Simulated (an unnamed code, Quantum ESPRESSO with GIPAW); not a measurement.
# NaMgF3: NMR parameters from first principles

The task is to compute the NMR parameters of NaMgF3 site by site.

Calculated with Quantum ESPRESSO with GIPAW 8.0dev (patched build); DFT, PBE, plane-wave PAW (pslibrary 1.0.0 recipes), scalar-relativistic, GIPAW; a patched development version of the program.

## (1) Starting point

The structure is cubic, space group Pm-3m (No. 221). Conventional cell: a = 3.955 Å, b = 3.955 Å, c = 3.955 Å, α = 90.00°, β = 90.00°, γ = 90.00°. Mg has 6 F at 1.98 Å nearest. Nearest to Na lie 12 F at 2.80 Å. Nearest to F lie 2 Mg at 1.98 Å and 4 Na at 2.80 Å. Farther neighbours and most contacts between anions are not listed.

The cell is a computed entry of the Materials Project; it need not be the form that is stable at ambient conditions.

This structure had its atoms and cell relaxed beforehand (DFT, PBE, plane-wave PAW, default files (PAW set soft_2), scalar-relativistic, the unnamed code), starting from the database entry, since shieldings follow bond lengths closely.

## (2) The SCF step

First the ground state. The response equations take the occupied wavefunctions as exact, so conv_thr is set much tighter than for an energy. No empty states are asked for: the response is solved without them. The mesh has a spacing of 0.40 Å⁻¹ at most. The PAW files were made with ld1.x from the pslibrary 1.0.0 recipes, with GIPAW reconstruction switched on.

Input file scf.in:

```
&control
  calculation = 'scf'
  prefix = 'x'
  outdir = './tmp/'
  pseudo_dir = './'
/
&system
  ibrav = 0
  nat = 5
  ntyp = 3
  ecutwfc = 75
  ecutrho = 450
  nbnd = 20
/
&electrons
  conv_thr = 1.0d-10
  mixing_beta = 0.7
  electron_maxstep = 100
/
ATOMIC_SPECIES
  Mg 24.305 Mg.pbe-spnl-kjpaw_psl.1.0.0-gipaw.UPF
  Na 22.990 Na.pbe-spn-kjpaw_psl.1.0.0-gipaw.UPF
  F 18.998 F.pbe-n-kjpaw_psl.1.0.0-gipaw.UPF
CELL_PARAMETERS angstrom
  3.95461982 0.00000000 0.00000000
  0.00000000 3.95461982 0.00000000
  -0.00000000 0.00000000 3.95461982
ATOMIC_POSITIONS crystal
  Mg 0.50000000 0.50000000 0.50000000
  Na 0.00000000 -0.00000000 -0.00000000
  F -0.00000000 0.50000000 0.50000000
  F 0.50000000 0.00000000 0.50000000
  F 0.50000000 0.50000000 -0.00000000
K_POINTS automatic
  4 4 4 1 1 1
```

Command:

```bash
$ mpirun -np 2 pw.x -nk 2 -in scf.in > scf.out
```

Log:

```text
using ibrav=0 with symmetry is DISCOURAGED, use correct ibrav instead

     bravais-lattice index     =            0
     lattice parameter (alat)  =       7.4731  a.u.
     unit-cell volume          =     417.3600 (a.u.)^3
     number of atoms/cell      =            5
     number of atomic types    =            3
     number of electrons       =        40.00
     number of Kohn-Sham states=           20
     kinetic-energy cutoff     =      75.0000  Ry
     charge density cutoff     =     450.0000  Ry
     scf convergence threshold =      1.0E-10
     mixing beta               =       0.7000
     number of iterations used =            8  plain     mixing
     Exchange-correlation= SLA-PW-PBX-PBC
                           (   1   4   3   4   0   0   0)
[...]
Mg               10.00    24.30500     Mg( 1.00)
     Na                9.00    22.99000     Na( 1.00)
     F                 7.00    18.99800     F ( 1.00)

     48 Sym. Ops., with inversion, found
[...]
number of k points=     4
[...]
Dense  grid:    67283 G-vectors     FFT dimensions: (  54,  54,  54)

     Smooth grid:    36449 G-vectors     FFT dimensions: (  45,  45,  45)

     Check: negative core charge=   -0.000009

     Initial potential from superposition of free atoms

     starting charge      39.9928, renormalised to      40.0000
     Starting wfcs are   22 randomized atomic wfcs

     Self-consistent Calculation

     iteration #  1     ecut=    75.00 Ry     beta= 0.70
     Davidson diagonalization with overlap
     ethr =  1.00E-02,  avg # of iterations =  2.0

     total energy              =    -429.14698769 Ry
     estimated scf accuracy    <       0.60076162 Ry

     iteration #  2     ecut=    75.00 Ry     beta= 0.70
     Davidson diagonalization with overlap
     ethr =  1.50E-03,  avg # of iterations =  4.0

     total energy              =    -429.34825300 Ry
     estimated scf accuracy    <       0.53273674 Ry

     iteration #  3     ecut=    75.00 Ry     beta= 0.70
     Davidson diagonalization with overlap
     ethr =  1.33E-03,  avg # of iterations =  2.0

     total energy              =    -429.44262894 Ry
     estimated scf accuracy    <       0.00343815 Ry

[...]
total energy              =    -429.44645651 Ry
[...]
iteration # 10     ecut=    75.00 Ry     beta= 0.70
     Davidson diagonalization with overlap
     ethr =  1.28E-11,  avg # of iterations =  4.0

     total energy              =    -429.44645651 Ry
     estimated scf accuracy    <          4.4E-09 Ry

     iteration # 11     ecut=    75.00 Ry     beta= 0.70
     Davidson diagonalization with overlap
     ethr =  1.10E-11,  avg # of iterations =  2.0

     End of self-consistent calculation
     [one-electron energies left out]

!    total energy              =    -429.44645651 Ry
     total all-electron energy =     -1325.573320 Ry
     estimated scf accuracy    <          9.9E-11 Ry

     The total energy is the sum of the following terms:
     one-electron contribution =    -239.04932989 Ry
     hartree contribution      =     136.34693583 Ry
     xc contribution           =     -61.49301975 Ry
     ewald contribution        =    -201.61891711 Ry
     one-center paw contrib.   =     -63.63212558 Ry

     convergence has been achieved in  11 iterations
[...]
JOB DONE.
```

Run time: 34 s. Hardware: 2 MPI ranks of Arm Neoverse N1, shared host; peak memory 0.21 GiB; 39 s of CPU time.

It converged in 11 cycles to an estimated accuracy of 1e-10 Ry, on 4 irreducible k-points.

## (3) GIPAW: job nmr

A uniform field breaks periodicity, so gipaw.x applies it as a wave of small q and takes the limit. It solves for the first-order states, builds the induced current and gets the field at each nucleus by Biot–Savart; the PAW spheres add what the smooth waves miss near the nuclei. pawproj makes the reconstruction use the PAW data sets' own projectors.

Input file nmr.in:

```
&inputgipaw
  job = 'nmr'
  prefix = 'x'
  tmp_dir = './tmp/'
  restart_mode = 'from_scratch'
  verbosity = 'low'
  q_gipaw = 0.01
  spline_ps = .true.
  conv_threshold = 1.0d-14
  use_nmr_macroscopic_shape = .false.
  pawproj(1) = .true.
  pawproj(2) = .true.
  pawproj(3) = .true.
/
```

Command:

```bash
$ mpirun -np 2 gipaw.x -in nmr.in > nmr.out
```

Log:

```text
[banner, memory and clock lines left out]
[a note of our patched build left out]

     Parallelizing q-star over 1 images

     IMPORTANT: XC functional enforced from input :
     Exchange-correlation= PBE
                           (   1   4   3   4   0   0   0)
     Any further DFT definition will be discarded
     Please, verify this is what you really want

     Check: negative core charge=   -0.000009
[...]
alpha_pv=    141.0577 eV

     spline_ps is .false., expect some extrapolation errors

     q-space interpolation up to    90.00 Rydberg

     GIPAW job: nmr
     NMR macroscopic correction: no
[...]
Computing the magnetic susceptibility     isolve=0    ethr=  0.1000E-13
     Starting from scratch
     k-point #    1 of     4      pool #  1    cpu time:       8.1
[...]
cdiaghg: 8 of 70 basis vectors are nearly dependent and left out; further cases are not reported
     cdiaghg: 8 of 70 basis vectors are nearly dependent and left out; further cases are not reported
[...]
End of magnetic susceptibility calculation

     f-sum rule (1st term):
           -29.5689          0.0000          0.0000
             0.0000        -29.5689          0.0000
             0.0000          0.0000        -29.5689

     f-sum rule (2nd term):
            -1.6381          0.0000          0.0000
             0.0000         -1.6381          0.0000
             0.0000          0.0000         -1.6381

     f-sum rule (should be   -31.2085):
           -31.2070          0.0000          0.0000
             0.0000        -31.2070          0.0000
             0.0000          0.0000        -31.2070

[... susceptibilities left out ...]
     Contributions to the NMR chemical shifts: -------------------------------

     Macroscopic shape contribution in ppm:                    0.00
             0.0000          0.0000          0.0000
             0.0000          0.0000          0.0000
             0.0000          0.0000          0.0000

     Core contribution in ppm:

     Atom  1  Mg  pos: (  0.500000  0.500000  0.500000)  core sigma:         412.82
     Atom  2  Na  pos: (  0.000000  0.000000  0.000000)  core sigma:         377.27
     Atom  3  F   pos: (  0.000000  0.500000  0.500000)  core sigma:         306.42
     Atom  4  F   pos: (  0.500000  0.000000  0.500000)  core sigma:         306.42
     Atom  5  F   pos: (  0.500000  0.500000  0.000000)  core sigma:         306.42

     Bare contribution in ppm:

     Atom  1  Mg  pos: (  0.500000  0.500000  0.500000)  bare sigma:          94.89
[...]
Atom  2  Na  pos: (  0.000000  0.000000  0.000000)  bare sigma:         127.82
[...]
Atom  3  F   pos: (  0.000000  0.500000  0.500000)  bare sigma:         103.17
[...]
Atom  4  F   pos: (  0.500000  0.000000  0.500000)  bare sigma:         103.17
[...]
Atom  5  F   pos: (  0.500000  0.500000  0.000000)  bare sigma:         103.17
[...]
Diamagnetic contribution in ppm:

     Atom  1  Mg  pos: (  0.500000  0.500000  0.500000)  dia sigma:         169.84
[...]
Atom  2  Na  pos: (  0.000000  0.000000  0.000000)  dia sigma:         108.51
[...]
Atom  3  F   pos: (  0.000000  0.500000  0.500000)  dia sigma:          43.24
[...]
Atom  4  F   pos: (  0.500000  0.000000  0.500000)  dia sigma:          43.24
[...]
Atom  5  F   pos: (  0.500000  0.500000  0.000000)  dia sigma:          43.24
[...]
Paramagnetic contribution in ppm:

     Atom  1  Mg  pos: (  0.500000  0.500000  0.500000)  para sigma:         244.97
[...]
Atom  2  Na  pos: (  0.000000  0.000000  0.000000)  para sigma:         635.12
[...]
Atom  3  F   pos: (  0.000000  0.500000  0.500000)  para sigma:         215.07
[...]
Atom  4  F   pos: (  0.500000  0.000000  0.500000)  para sigma:         215.07
[...]
Atom  5  F   pos: (  0.500000  0.500000  0.000000)  para sigma:         215.07
[...]
Paramagnetic US occ-occ contribution in ppm:

     Atom  1  Mg  pos: (  0.500000  0.500000  0.500000)  para_oo sigma:          -2.51
[...]
Atom  2  Na  pos: (  0.000000  0.000000  0.000000)  para_oo sigma:          -2.14
[...]
Atom  3  F   pos: (  0.000000  0.500000  0.500000)  para_oo sigma:          -2.24
[...]
Atom  4  F   pos: (  0.500000  0.000000  0.500000)  para_oo sigma:          -2.24
[...]
Atom  5  F   pos: (  0.500000  0.500000  0.000000)  para_oo sigma:          -2.24
[...]
Paramagnetic US L_R Q_R contribution in ppm:

     Atom  1  Mg  pos: (  0.500000  0.500000  0.500000)  para_lq sigma:        -361.71
[...]
Atom  2  Na  pos: (  0.000000  0.000000  0.000000)  para_lq sigma:        -667.15
[...]
Atom  3  F   pos: (  0.000000  0.500000  0.500000)  para_lq sigma:        -304.59
[...]
Atom  4  F   pos: (  0.500000  0.000000  0.500000)  para_lq sigma:        -304.59
[...]
Atom  5  F   pos: (  0.500000  0.500000  0.000000)  para_lq sigma:        -304.59
[...]
Total NMR chemical shifts in ppm: ---------------------------------------
     (adopting the Simpson convention for anisotropy and asymmetry)-----------

     Atom  1  Mg  pos: (  0.500000  0.500000  0.500000)  Total sigma:         558.29
           558.2853          0.0000          0.0000
            -0.0000        558.2853          0.0000
             0.0000         -0.0000        558.2853

     Mg      1    anisotropy:      0.00    eta:    0.0000
[...]
Atom  2  Na  pos: (  0.000000  0.000000  0.000000)  Total sigma:         579.44
           579.4362          0.0000         -0.0000
             0.0000        579.4362         -0.0000
            -0.0000          0.0000        579.4362

     Na      2    anisotropy:      0.00    eta:    0.0000
[...]
Atom  3  F   pos: (  0.000000  0.500000  0.500000)  Total sigma:         361.06
           388.1800         -0.0000         -0.0000
            -0.0000        347.4991         -0.0000
            -0.0000         -0.0000        347.4991

     F       3    anisotropy:     40.68    eta:    0.0000
[...]
Atom  4  F   pos: (  0.500000  0.000000  0.500000)  Total sigma:         361.06
[... its tensor is left out ...]
     Atom  5  F   pos: (  0.500000  0.500000  0.000000)  Total sigma:         361.06
[... its tensor is left out ...]
```

It took 5.7 min on 2 MPI ranks; peak memory 0.18 GiB; 9.2 min of CPU time.

The f-sum rule is met to 0.0015 of 31.2 (0.005 %). Converged shieldings require that this miss be small, but a small miss does not prove them.

From the symmetric part of each tensor, with principal values σ11 ≤ σ22 ≤ σ33: σ_iso is their mean, the span is σ33 − σ11 and the skew 3(σ_iso − σ22)/span. (gipaw.x prints an anisotropy in another convention.)

| site | atom no. | atoms in cell | σ_iso (ppm) | span (ppm) | skew |
| --- | --- | --- | --- | --- | --- |
| Mg | 1 | 1 | 558.3 | 0.0 | - |
| Na | 2 | 1 | 579.4 | 0.0 | - |
| F | 3 | 3 | 361.1 | 40.7 | 1.00 |

The macroscopic shape term is switched off. For a spherical sample the valence susceptibility of this run would add about 7 ppm to every site, a rough estimate, since the susceptibility converges slowly and lacks part of the PAW terms. Differences within the crystal don't depend on it, but shieldings of different compounds can't be compared to better than a few ppm without it.

Mg and Na sit on cubic site symmetry, where the tensor must be isotropic. An axis of order three or more runs through F, so two principal values coincide and the skew is ±1. In this run the largest span is that of F (site symmetry 4/mmm), with principal values 347.5, 347.5 and 388.2 ppm.

How the isotropic values are made up (ppm). The core part is that of the free atom's core; bare is the current of the smooth valence states; the last two are what the PAW spheres add to the diamagnetic and the paramagnetic current:

| site | core | bare | reconstruction, dia | reconstruction, para |
| --- | --- | --- | --- | --- |
| Mg | 412.8 | 94.9 | 169.8 | -119.3 |
| Na | 377.3 | 127.8 | 108.5 | -34.2 |
| F | 306.4 | 103.2 | 43.2 | -91.8 |

The quadrupolar nuclei (23Na and 25Mg) sit on sites where the field gradient vanishes by symmetry, so they have no quadrupolar coupling.

## (4) Sites, surroundings and shifts

A shielding is counted from the bare nucleus and a shift from a reference compound, with the opposite sign. A fitted line does better than one reference, as its slope takes up part of the functional's error.

Shifts follow from reference lines fitted to measured solids with this functional and these files. 19F: δ = (115.5 − σ) / 1.179, zero at CFCl3, fitted to 7 measured values, from BaF2, CdF2, KF, LiF, MgF2, NaF and ZnF2, with a scatter of 6.5 ppm r.m.s. (CaF2 fall off this line, as semilocal functionals put their cations' empty d or f shells too low, and are left out), on σ without the shape term. Kinds of site that fitted badly were split off after the misses were seen, so the scatter is that of the points kept.

Covalently bonded atoms count as neighbours within 1.18 times the sum of their radii. Otherwise a cation's neighbours lie within 1.2 times its shortest bond (1.3 for large cations, each anion's radius taken off where they differ), and an anion's are the cations that count it.

| site | atom no. | atoms in cell | surroundings | bonds (Å) | δ_iso (ppm) |
| --- | --- | --- | --- | --- | --- |
| Mg | 1 | 1 | MgF6 | 1.977 | - |
| Na | 2 | 1 | NaF12 | 2.796 | - |
| F | 3 | 3 | bound to Mg2Na4 | 1.98 to 2.80 | -208.2 |

Simulated spectrum: 19F MAS at 40 kHz, 23.5 T (941.8 MHz), lines broadened by 2 ppm; rigid lattice, with dipolar and J couplings left out. Its lines over 1.5 % of the strongest:

| δ (ppm) | area |
| --- | --- |
| -165.8 | 0.02 |
| -208.2 | 1.00 |
| -250.7 | 0.02 |

Spinning sidebands lie 42.5 ppm apart.

## (5) What the settings change

Each row names what was changed: the structure as given shows what the relaxation did.

Changes of σ_iso (ppm) against the run above (PBE, cutoffs 75 and 450 Ry, mesh 4×4×4, 9.9 min). Times are CPU times of pw.x and gipaw.x together, on 2 MPI ranks of Arm Neoverse N1, shared host; on a shared host they are rough.

| run | CPU time | f-sum miss | Mg | Na | F |
| --- | --- | --- | --- | --- | --- |
| structure as given | 9.6 min | 0.0015 | -0.4 | -0.2 | -0.2 |

## (6) What came out

```yaml
19f_shift: -208.2 ppm
23na_shielding_without_shape_term: 579.4 ppm
25mg_shielding_without_shape_term: 558.3 ppm
```

In words: 19F has one site (bound to Mg2Na4), with isotropic shift -208.2 ppm. A finer mesh and a higher cutoff were not carried through on these files. This build of gipaw.x prints that it is not audited and that its numbers are no references by themselves. It also reports spline_ps as false although the input sets it; why was not traced.

[Banner, clock, file and message-heading lines were taken out of the pw.x and gipaw.x logs.]

[Logs are printed without paths, hosts, clocks, repeated set-up lines and the standing remarks that a program may print on its own settings, such as how far it seeks lower states.]

[Hosts, paths, dates, database ids (printed as entryN), source tags and the programs' standing remarks are cut or masked in the printed files.]

[Where no reference line passes its bar on scatter, no shift is given, so a measured shift of this compound may stand uncompared.]
